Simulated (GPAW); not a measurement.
# Magnetic state of CeAl from several starts, part 2 of 2

Wanted: the moments of CeAl and the energy of each order that was tried.

GPAW 26.7.0; PBE; plane waves with GPAW's PAW setups, scalar-relativistic.

So far. Step 4 (Run 3 (antiferro q=(0,1/2,1/2) +-)): It was cut off while still iterating. More time helps where the residual falls; where it has stalled, the mixing must change. Step 5 (Run 4 (antiferro q=(0,0,1/2) +-)): It was cut off while still iterating. More time helps where the residual falls; where it has stalled, the mixing must change.

### 6. Order 5, typed as no spin polarisation

A run without seeds gives the energy of the state without moments.

The input, nospin.py:

```python
import json
import numpy as np
from ase import Atoms
from ase.parallel import paropen, parprint
from gpaw import GPAW

atoms = Atoms(['Ce', 'Al'],
    cell=[[3.673359, 0.0, 0.0],
         [0.0, 3.673359, 0.0],
         [0.0, 0.0, 3.673359]],
    scaled_positions=[[0.5, 0.5, 0.5],
         [0.0, 0.0, 0.0]],
    pbc=True)
atoms.calc = GPAW(mode={'name': 'pw', 'ecut': 700},
    xc='PBE',
    kpts={'size': (8, 8, 8), 'gamma': True},
    occupations={'name': 'fermi-dirac', 'width': 0.05},
    convergence={'density': 1e-05, 'energy': 1e-05},
    maxiter=200,
    symmetry={'tolerance': 1e-4},
    txt='nospin.txt')
e = atoms.get_potential_energy(force_consistent=True)
res = {'free_energy': e, 'energy_sigma0': atoms.get_potential_energy(), 'fermi_energy': atoms.calc.get_fermi_level()}
parprint(f'free energy: {e:.6f} eV')
atoms.calc.write('nospin.gpw')
with paropen('results.json', 'w') as f:
    json.dump(res, f)
```

Started as:

```bash
OMP_NUM_THREADS=1 python3 nospin.py > nospin.log
```

Log:

```text
free energy: -9.957868 eV

--- nospin.txt ---
Input parameters:
  mode=PW(ecut=700),
  convergence={'density': 1e-05, 'energy': 1e-05},
  kpts=MonkhorstPack(size=(8, 8, 8), gamma=True),
  maxiter=200,
  occupations=Occupations(name='fermi-dirac', width=0.05),
  symmetry=Symmetry(tolerance=0.0001),
  xc=XC(name='PBE')

Diagonalizing LCAO Hamiltonian
Converting LCAO to pw mode
   .--------.
  /|        |
 * |        |
[...]
|------------|---------------|-----------|
|          0 |       -25.353 |     2.000 |
|          1 |        -7.794 |     2.000 |
|          2 |        -7.794 |     2.000 |
|          3 |        -7.794 |     2.000 |
|          4 |         2.443 |     2.000 |
[...]
|          9 |         9.611 |     0.048 |
|         10 |         9.708 |     0.007 |
|         11 |         9.708 |     0.007 |
|         12 |         9.708 |     0.007 |

No gap
No difference between direct/indirect transitions


[key lines of the parts left out:]
Free energy:      -9.957868
Converged in 52 steps
dipole moment: (-6.319067, -6.319067, -6.319067)  # |e|*Ang
Fermi level: 9.426
```

Elapsed: 58 s, on 1 MPI rank of Arm Neoverse V2, shared host; peak memory 0.19 GiB.

This step gave:

```yaml
final_state: non-magnetic (no spin polarisation)
```

It lies 15.1 meV a seeded atom over the first start.

### 7. A faulty input

A slip in the input shows what the program catches and what it lets pass.

The input, run.py:

```python
import json
import numpy as np
from ase import Atoms
from ase.parallel import paropen, parprint
from gpaw import GPAW

atoms = Atoms(['Ce', 'Al'],
    cell=[[3.673359, 0.0, 0.0],
         [0.0, 3.673359, 0.0],
         [0.0, 0.0, 3.673359]],
    scaled_positions=[[0.5, 0.5, 0.5],
         [0.0, 0.0, 0.0]],
    pbc=True,
    magmoms=[1.0, 0.0])
atoms.set_cell(atoms.cell * 1.8897, scale_atoms=True)
atoms.calc = GPAW(mode={'name': 'pw', 'ecut': 700},
    xc='PBE',
    kpts={'size': (8, 8, 8), 'gamma': True},
    occupations={'name': 'fermi-dirac', 'width': 0.05},
    convergence={'density': 1e-05, 'energy': 1e-05},
    maxiter=100,
    symmetry={'tolerance': 1e-4},
    txt='run.txt')
e = atoms.get_potential_energy(force_consistent=True)
res = {'free_energy': e, 'energy_sigma0': atoms.get_potential_energy(), 'fermi_energy': atoms.calc.get_fermi_level()}
res['moments'] = atoms.get_magnetic_moments().tolist()
res['total'] = atoms.get_magnetic_moment()
parprint('site moments (muB):', np.round(res['moments'], 3))
parprint(f"total moment: {res['total']:.3f} muB")
parprint(f'free energy: {e:.6f} eV')
atoms.calc.write('run.gpw')
with paropen('results.json', 'w') as f:
    json.dump(res, f)
```

Started as:

```bash
OMP_NUM_THREADS=1 python3 run.py > run.log
```

Log:

```text
Input parameters:
  mode=PW(ecut=700),
  convergence={'density': 1e-05, 'energy': 1e-05},
  kpts=MonkhorstPack(size=(8, 8, 8), gamma=True),
  maxiter=100,
  occupations=Occupations(name='fermi-dirac', width=0.05),
  symmetry=Symmetry(tolerance=0.0001),
  xc=XC(name='PBE')

Diagonalizing LCAO Hamiltonian
Converting LCAO to pw mode
     .----------------.
    /|                |
   / |                |
  /  |                |
 *   |                |
 |   |                |
 |   |                |
 |   |     Ce         |
 |   |                |
 |   .----------------.
 |  /                /
 | /                /
 |/                /
 Al---------------*

Atoms  # Å, Bohr magnetons
|   | symbol |        x |        y |        z |    initial magnetic moments |
|---|--------|----------|----------|----------|-----------------------------|
| 0 |     Ce | 3.470773 | 3.470773 | 3.470773 | ( 0.0000,  0.0000,  1.0000) |
| 1 |     Al | 0.000000 | 0.000000 | 0.000000 | ( 0.0000,  0.0000,  0.0000) |

Number of symmetries: 48

BZ-sampling:
  Number of BZ points: 512
  Number of IBZ points: 35

  Monkhorst-Pack size: [8, 8, 8]
  Monkhorst-Pack shift: [0.0625, 0.0625, 0.0625]

Plane wave coefficients: 14114
Cutoff: 700.0 eV

Spin-components: 2 (collinear spins)
Bands:           14
Projectors:      13
Spin-degeneracy: 1
Datatype:        complex128

Parallelization:
  kpt:    1
  domain: 1
  band:   1

Density:
  Valence electrons: 15.0
  Components: 2
  Grid points: [45 45 45]
  Charge: 0.0  # |e|

Potential:
  Grid points: [45 45 45]

[... setups left out ...]
Reference energy: -247707.745930  # eV

convergence criteria:
- Maximum integral of absolute [dens]ity change: 1e-05 electrons / valence electron
- Maximum [total energy] change in last 3 cyles: 1e-05 eV / valence electron
- Maximum integral of absolute [eigenst]ate change: 4e-08 eV^2 / valence electron
maximum number of iterations: 100

SCF iterations
|iter     |      energy | eigst |  dens |  magmom |
|---------|-------------|-------|-------|---------|
|iter:   1|       0s |  -26.112085 | -0.05 |       |  +0.9992|
|iter:   2|      19s |   -3.987192 | -0.11 | +0.07 |  +1.2870|
|iter:   3|      38s |   -5.109108 | -0.25 | -0.31 |  +1.5425|
|iter:   4|      57s |   -2.339777 | -0.54 | -0.38 |  +1.4446|
|iter:   5|      76s |   -7.129920 | -0.35 | -0.64 |  +1.4391|
|iter:   6|      96s |   -4.302249 | +0.04 | -0.18 |  +1.7555|
|iter:   7|     115s |   -2.569455 | -0.46 | -0.44 |  +1.6289|
|iter:   8|     134s |   -2.809528 | -0.73 | -0.58 |  +1.4652|
|iter:   9|     153s |   -2.358385 | -0.57 | -0.48 |  +1.6312|
|iter:  10|     172s |   -3.588525 | -0.73 | -0.63 |  +1.5859|
|iter:  11|     191s |   -1.991378 | -0.72 | -0.29 |  +1.7237|
|iter:  12|     210s |   -1.994211 | -1.72 | -1.30 |  +1.7740|
```

The job ended after 4 min (1 MPI rank; peak memory 0.76 GiB).

The run was cut off at its time limit.

The fault put into the input: a cell typed in bohr.

The script takes ångström, so this cell is 1.89 times too wide.

### 8. The states side by side

These are free energies at a smearing of 0.05 eV, so its entropy term is in the differences. They are divided by the number of seeded atoms, so that cells of unlike size compare. Wavevectors q in the names are fractions of the reciprocal vectors of the first run's cell.

Orders:

| start | final state | typed order kept | energy over the lowest (meV a seeded atom) | largest site moment (μB) | net moment (μB a primitive cell) | mesh matched | CPU time (s) |
| --- | --- | --- | --- | --- | --- | --- | --- |
| ferro + | ferromagnetic | yes | 0 | 0.5956 | 0.7709 | yes | 73.79 |
| no spin polarisation | non-magnetic | - | 15.14 | 0 | 0 | yes | 58.35 |

### 9. Results

| Quantity | Value |
| --- | --- |
| lower run | with moments |
| largest site moment | 0.596 μB |
| next state | non-magnetic, 15.1 meV a seeded atom higher |
| energy gained by spin polarisation | 15.1 meV a seeded atom |

What this shows: No opposed order could be compared. The parallel start holds moments up to 0.596 μB. Spin polarisation gains little. 3 starts gave no converged result and are missing from the ranking; a lower order may hide there. No antiferromagnetic order was obtained, so the session says nothing on how the moments order. Open f shells have many stationary orbital fillings, so the state need not be the lowest, and spin-only moments miss the orbital part. Without a U the functional spreads the 4f electrons too much, so the state and its energies are unreliable.

[Logs and program files are shortened in this print: banners, set-up blocks, solver, clock and traceback lines can be left out without a mark of their own.]

[Logs are printed without paths, hosts, clocks, repeated set-up lines and the standing remarks that a program may print on its own settings, such as how far it seeks lower states.]

[Hosts, paths, dates, database ids (printed as entryN), source tags and the programs' standing remarks are cut or masked in the printed files.]

[Where a cell is said to come from a database of computed structures, the database is the Materials Project.]
